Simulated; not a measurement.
# Charge state +2 of B_i (6-fold void) in BP (F-43m), part 2 of 2

One charge state (+2) of a self-interstitial in BP (F-43m), run in a cell of 54 host atoms with 1 B put in.

Plane-wave PAW DFT, r2SCAN; relaxation and single points of a defect supercell at fixed charge in a uniform background.

So far: Starting point; Geometry, r2SCAN.

## (3) Single point on the relaxed structure

Level of this step: plane-wave PAW DFT, r2SCAN; single point of a charged defect supercell on the structure relaxed with r2SCAN; PAW set soft_1.

This run also reports how far each state near the gap is spread, and the spin density at the nuclei.

Contents of qp2_M1.point/input.yaml:

```yaml
crystal:
  checkpoint: "../qp2_M1.relax.run"
  host: checkpoint
total_charge: 2
basis:
  ecutwfc: 500
  xc_grid: 2
hamiltonian:
  xc: r2scan
  pseudopotentials: { kind: paw, paw: { folder: soft_1 } }
kpoints:
  mp_grid: { grid: [2, 2, 2], shift: [0.5, 0.5, 0.5] }
magnetization:
  spin_polarized: true
  initial_magnetization: 1
  spin_locking: { lock_magnetization: hard }
scf:
  occupations: { method: fixed }
  max_iter: 80
output:
  forces: true
  eigenvalues: true
  charged_corrections:
    epsilon: 9.31
    static_epsilon: 9.42
    defect_position: [0.791667, 0.125, 0.291667]
  eigenstates: { localisation: true }
  populations: true
  efg: {}
checkpoint:
  read: "../qp2_M1.relax.run"
  write: "../qp2_M1.point.run"
  compress: false
  write_wavefunctions: false
  write_every: 100000
```

Started as:

```sh
dft run input.yaml --threads 4 --pin off --max-ram 7536MiB --backend cpu --events-out ev --progress --plain --runs-dir out
```

Numbers of over 12 decimals in the logs are rounded to 6 here.

Output:

```text
[...]
crystal.checkpoint: the structure is that of <dir>, a `relax` run, at its step 6: its result, under r2scan at a charge of 2 e; 55 atoms read, 0 with a starting moment; crystal.structure_sha256 for this input is
[...]
Crystal: 55 atoms, lattice volume = 630.129 Å³
Basis set: ecut = 500 eV, 16049 PW (Γ), exchange–correlation on 144×144×144 points (8 copies of the dense FFT grid, shifted against one another)
Bands: 164, of which v1, the nominal top of the filled ones, is band 109 counted from 1 (108 counted from 0)
Symmetry: 1 space group operations
[...]
k-points: 4 of 8 (time reversal used)
[...]
Stability of the state it starts from, as read at its close in the collinear treatment: not read, because the mixer in use, unlike msr1, does not test its closes by its own steps (another_mixer); its run was given moments
Starting moments: Σ|m| = 1 μB on 55 of 55 sites; this step starts from the density that it was given
[...]
SCF iter   1: F=—  HF=-24920.829574 eV  |F-HF|=—  |Δ(HF+E_count)|=         —  Δρ=9.21e-7 (↑9.21e-7 ↓8.92e-7)  dr2=1.49e-8  dr2_τ=9.66e-11  dr2_m=3.07e-11  M=1.000 μB ∫|m|=1.179 μB  β_m=1.20  ethr=2.18e-11  ⟨swp⟩=4.0  Hψ=3064  notcnv=0
[...]
SCF iter   2: F=-24920.829574 eV  HF=-24920.829574 eV  |F-HF|=5.92e-9  |Δ(HF+E_count)|=   4.32e-9  Δρ=7.05e-7 (↑7.05e-7 ↓6.91e-7)  dr2=8.88e-9  dr2_τ=5.47e-11  dr2_m=5.47e-12  M=1.000 μB ∫|m|=1.179 μB  ethr=6.87e-12  ⟨swp⟩=2.5  Hψ=2215  notcnv=0
SCF 1 converged in 2 iterations: F = -24920.829574 eV  dr2 = 8.88e-9
[...]
this state was not tested for a lower state beside it, because the mixer in use, unlike msr1, does not test its closes by its own steps (another_mixer; see scf.mixing.algorithm and scf.lower_state_search)
SCF converged after 2 iterations
Magnetization: 1.0000 μB (109.0000 up, 108.0000 down)
Absolute magnetization: 1.1822 μB (∫|ρ↑−ρ↓|, with the PAW one-centre terms)
[...]
Per-site moments (μB) at R_I (Å): [(0.010014, 0.798174), (-0.000672941, 0.806759), (0.00153647, 0.761994), [... 52 left out ...]
Free energy (F): -24920.829574 eV
[...]
Internal energy: -24920.829574 eV  (E = F + TS)
E sigma→0 (E₀):  -24920.829574 eV
Fermi energy:    9.237341 (↑ 9.237341, ↓ 9.129581) eV
[...]
--- Forces (eV/Å), atoms counted from 1 ---
  atom   1  B     -0.00242279    -0.00390376     0.00436219
  atom   2  P     -0.00796550     0.00318393     0.00066893
  atom   3  B      0.00751888     0.00997509    -0.00920868
  [... 16 atoms left out ...]
  atom  20  P     -0.00166264    -0.01286784    -0.00449844
  [... 13 atoms left out ...]
  atom  34  P      0.00370645     0.00762631    -0.00510602
  [... 3 atoms left out ...]
  atom  38  P     -0.00068456    -0.00688759     0.01205270
  atom  39  B     -0.00168589     0.00605183    -0.00400195
  [... 2 atoms left out ...]
  atom  42  P      0.00583961     0.00466069    -0.00390644
  [... 2 atoms left out ...]
  atom  45  B      0.01326544     0.00329061    -0.00831003
  [... 4 atoms left out ...]
  atom  50  P     -0.01042595     0.00144406    -0.00949629
  [... 1 atom left out ...]
  atom  52  P      0.00239464     0.00300820    -0.00701629
  [... 2 atoms left out ...]
  atom  55  B      0.00016373     0.00117408     0.00686787
  max |Σ_I F_I| component: 2.85e-3 eV/Å
--- PAW observables at the nuclei: V_zz in 10²¹ V/m², potentials from the cell's mean, atoms counted from 1 ---
  [... 4 lines on atoms farther from the defect left out ...]
  atom   3  B  V_zz =    -0.733955   η = 0.3067   by run symmetry: allowed
            electrostatic potential = -324.939488 V   contact ρ = 485.009841 e/Å³   contact ρ_s (e/Å³): all electrons -0.040526, valence -0.035326
  [... 32 lines on atoms farther from the defect left out ...]
  atom  20  P  V_zz =    -6.383415   η = 0.2826   by run symmetry: allowed
[...]
atom  34  P  V_zz =    +2.204890   η = 0.4118   by run symmetry: allowed
[...]
atom  38  P  V_zz =    -6.296836   η = 0.3154   by run symmetry: allowed
[...]
atom  39  B  V_zz =    -0.696424   η = 0.2046   by run symmetry: allowed
[...]
atom  42  P  V_zz =    -0.858555   η = 0.2523   by run symmetry: allowed
[...]
atom  45  B  V_zz =    -0.733444   η = 0.3077   by run symmetry: allowed
[...]
atom  50  P  V_zz =    -6.390730   η = 0.2798   by run symmetry: allowed
[...]
atom  52  P  V_zz =    +2.265064   η = 0.2493   by run symmetry: allowed
[...]
atom  55  B  V_zz =    -1.294214   η = 0.0627   by run symmetry: allowed
[...]
--- Charged-cell corrections in eV (Makov–Payne, q = +2.000 e, ε = 9.310 of the electrons, 9.420 with the ions) ---
[...]
E_corr1          = +1.042146  (monopole, q²α_M/2εL)
  F Makov-Payne    = n/a  (the rows are of the electrons' constant alone; dft place-levels tells what screens the charge)
[...]
--- Band table (eV; the first three rows and the last of 8) ---
[...]
[... further k-points left out ...]
--- Löwdin populations: 55 sites ---
  site symbol       q [e]    m [muB]
     0      B      3.6316     0.0161
     1      P      4.2679    -0.0015
     2      B      3.4979     0.0024
  [... 16 atoms left out ...]
    19      P      4.1322     0.0030
  [... 13 atoms left out ...]
    33      P      4.2593     0.0343
  [... 3 atoms left out ...]
    37      P      4.1346     0.0019
    38      B      3.5010     0.0012
  [... 2 atoms left out ...]
    41      P      4.2639     0.0048
  [... 2 atoms left out ...]
    44      B      3.4979     0.0023
  [... 4 atoms left out ...]
    49      P      4.1323     0.0029
  [... 1 atom left out ...]
    51      P      4.2583     0.0351
  [... 2 atoms left out ...]
    54      B      3.1247     0.6326
  spilling = 0.008577 (of n_electrons = 217.000000)
```

It took 64 s on 4 threads of Intel Xeon Platinum 8259CL at 2.50GHz (Skylake/Cascade Lake), shared host; peak memory 3 GiB; 3.9 min of CPU time.

States next to the filling edge at the first k-point, on the run's own zero (eigenstates.tsv). The participation number counts the atoms that a state is spread over, of 55; bands count from 0.

```csv
spin,band,energy (eV),occupation,participation,largest share on,share
down,102,7.833,1.00,46.0,B13,0.03
down,103,8.122,1.00,53.1,P10,0.03
down,104,8.157,1.00,50.7,B35,0.03
down,105,8.347,1.00,51.5,B31,0.03
down,106,9.045,1.00,52.3,B35,0.03
down,107,9.130,1.00,52.0,B35,0.03
down,108,9.830,0.00,10.4,B55,0.28
down,109,10.299,0.00,18.1,B55,0.16
down,110,10.865,0.00,32.2,P50,0.07
down,111,10.914,0.00,38.4,P38,0.08
down,112,11.343,0.00,50.0,P14,0.03
up,103,8.057,1.00,49.2,B55,0.05
up,104,8.148,1.00,50.7,B35,0.03
up,105,8.328,1.00,52.1,B31,0.03
up,106,8.535,1.00,12.6,B55,0.26
up,107,9.119,1.00,52.1,B55,0.03
up,108,9.121,1.00,52.2,B25,0.03
up,109,9.915,0.00,16.3,B55,0.17
up,110,10.821,0.00,30.3,P50,0.08
up,111,10.886,0.00,37.6,P38,0.09
up,112,11.313,0.00,50.2,P14,0.03
up,113,11.420,0.00,47.6,P20,0.04
```

Under r2SCAN at the first k-point of a 2×2×2 shifted mesh, the highest filled state is spin down, spread over 52 of 55 atoms, and the lowest empty one, 0.70 eV above it, is spin down, spread over 10 of 55 atoms.

Löwdin populations of the atoms near the centre, and their excess over far atoms of the same element, which can also hold differences between inequivalent host sites (the log counts sites from 0):

```csv
atom,distance from the centre (Å),electrons,excess
B55,0.15,3.125,-0.489
B39,1.87,3.501,-0.112
B3,1.87,3.498,-0.116
B45,1.88,3.498,-0.116
P50,1.96,4.132,-0.133
P20,1.96,4.132,-0.133
P38,1.97,4.135,-0.131
P42,2.96,4.264,-0.002
```

The largest moments in the atoms' spheres: B55 0.28, P22 0.02, P52 0.02, P34 0.02, B1 0.01, B43 0.01 μB.

Isotropic hyperfine couplings from the contact spin densities (Fermi contact term with core polarisation, no dipolar part), the largest:

```csv
atom,isotope,distance from the centre (Å),contact spin density (e/Å³),A (MHz)
B55,11B,0.15,0.728,154.7
P22,31P,2.99,0.422,113.4
P52,31P,2.99,0.422,113.3
P34,31P,2.98,0.416,111.7
P42,31P,2.96,0.363,97.4
P26,31P,3.72,0.130,34.9
P14,31P,3.72,0.129,34.7
P32,31P,3.72,0.125,33.4
B41,11B,2.99,0.135,28.7
P4,31P,4.37,0.0919,24.7
```

From the caveats of place-levels on the r2SCAN run of this state at a 2×2×2 shifted mesh, each cut to its opening words:

- charge +2 (1 μB): it parts from the run at its places by a charge that spreads by about 1.6 Å along one vector (1.4 Å or more is wide), by its potential at epsilon 9.31, taken [...]
- charge +2 (1 μB): its alignment with the host at atomic sites is doubtful: the mean over the far sites moves by -0.1437 eV from their farther parts to their nearer, more than [...]
- charge +2 (1 μB): flagged: stability check not made

## (4) Outcome

- charge: +2
- total moment: 1.00 μB, locked in the input
- energy gained in the first finished relaxation of this state as set up: 2.21 eV, from the start as set up
- largest displacement from the places given at the start: 0.15 Å
- neighbours of B55: B 1.85, B 1.85, B 1.85, P 2.00, P 2.00, P 2.00 Å
- highest filled state at the first k-point: spin down, spread over 52 of 55 atoms
- lowest empty state at the first k-point: 0.70 eV above it, spin down, spread over 10 of 55 atoms

**Reading.** At charge +2 the cell relaxes by 2.21 eV from its start (a figure that depends in part on that start) in its first finished relaxation; after the last one (r2SCAN) atoms stand up to 0.15 Å from the places given at the start; at the first k-point the highest filled state is spread over 52 of 55 atoms and the lowest empty one lies 0.70 eV above it. place-levels (r2SCAN) holds charge +2 at 1 μB, and puts (+3/+2) at 0.00 eV (with band filling) (no change of the lowest state) and (+2/+1) at -0.28 eV (no change of the lowest state) above the valence top, with a gap of 1.41 eV. The energy fell by 2.214 eV from the randomly displaced start; against the sites as typed, B55 ends farthest off, by 0.15 Å, once the mean shift is taken out. Against a neutral run at the same places, place-levels reads the difference in charge as wide (1.65 Å where it is widest against the cell, wide from 1.36 Å); the carrier so read can be that of either run. Keep in mind: r2SCAN makes the gap too small and tends to spread out bound carriers.

[Logs are printed without paths, hosts, clocks, repeated set-up lines and the standing remarks that a program may print on its own settings, such as how far it seeks lower states.]

[Hosts, paths, dates, database ids (printed as entryN), source tags and the programs' standing remarks are cut or masked in the printed files.]

[A defect's name tells the site on which it was built; relaxed atoms can leave that site.]

[For some hosts the program warned that the k-mesh of the response run may be too coarse for force constants and the static dielectric constant; such warnings are not shown here.]
